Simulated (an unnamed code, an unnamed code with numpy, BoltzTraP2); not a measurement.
# Ca2Si: Seebeck coefficient, 300 K against p-type doping, fitted and tested on a withheld row

System: Ca2Si, 2 Ca and 1 Si in the cell, space group Fm-3m. Cell as run: a = 4.951, b = 4.951, c = 4.951 Å, angles 60.0, 60.0, 60.0°, 3 atoms. From the study “Band extrema and thermoelectric coefficients of Ca2Si”.

Method: DFT LDA, scalar-relativistic, plane waves, PAW (unnamed code). Settings shared by all rows: cutoff 420 eV. Semilocal functionals usually give gaps that are too small, and light masses that are too light along with them.

Boltzmann transport in rigid bands with a constant relaxation time, without phonon drag. Mean of the diagonal.

Results; the value marked ? is withheld:

```csv
p-type doping (cm⁻³),"Seebeck coefficient, 300 K (μV/K)"
1.000e17,425.8
1.000e18,737.4
3.000e18,651.9
1.000e19,549.3
3.000e19,455.0
1.000e20,352.3
3.000e20,?
1.000e21,166.3
```

Q: What Seebeck coefficient, 300 K should the row at p-type doping = 3.000e20 cm⁻³ hold? Fit a suitable law to the other rows.

**Law.** For a non-degenerate semiconductor the Seebeck coefficient moves by (k/e) ln 10 = 198 μV/K for each decade of carriers, a straight line in log10 n. Only rows with |S| over 200 μV/K (a picked bound, near the onset of degeneracy) and past any maximum of |S| are used. In symbols, S = c0 + c1 log10 n, with Seebeck coefficient, 300 K in μV/K.

**Fit.** Least squares on 4 rows: the means are 19.2385 for log10 n and 502.125 for the value; the sums about the means are Sxx = 1.27353 and Sxy = -250.636. So c1 = Sxy/Sxx = -196.804 and c0 = 502.125 − c1 × 19.2385 = 4288.34.

```csv
p-type doping (cm⁻³),log10 n,computed,fit,computed − fit
3.000e18,18.477,651.9,651.99,-0.09
1.000e19,19,549.3,549.06,0.24
3.000e19,19.477,455.0,455.19,-0.19
1.000e20,20,352.3,352.26,0.04
```

The slope is -197 μV/K a decade, 99 % of the non-degenerate 198.

**Prediction.** At p-type doping = 3.000e20 cm⁻³, log10 n = 20.477, so the law predicts 258.38 μV/K. The computed value is 260.5 μV/K, 2.12 above the prediction (0.8 % of it). The row lies beyond the fitted rows, so this is an extrapolation. The miss is 13 times the rms residual of the fit, 0.16.

Wall times in the study that this comes from, which may hold more runs than are used here (unnamed code, LDA, Ca2Si, 3 atoms, cutoff 420 eV), all on 2 threads of Arm Neoverse V2, shared host:

| run | k-mesh | dense mesh | runs | wall time |
| --- | --- | --- | --- | --- |
| SCF | 4×4×4 | – | 1 | 0.65 s |
| cell relaxation | 8×8×8 | – | 2 | 3.1 to 4.3 s each |
| SCF | 8×8×8 | – | 1 | 1.6 s |
| SCF, dense-mesh levels and bands, from a saved state | 8×8×8 | 14×14×14 | 1 | 4.2 s |
| SCF and states at listed k-points, from a saved state | 8×8×8 | – | 1 | 3.8 s |

[Launcher and loader lines and one remark on files are left out of these logs.]

[Logs are printed without paths, hosts, clocks, repeated set-up lines and the standing remarks that a program may print on its own settings, such as how far it seeks lower states.]

[Hosts, paths, dates, database ids (printed as entryN), source tags and the programs' standing remarks are cut or masked in the printed files.]
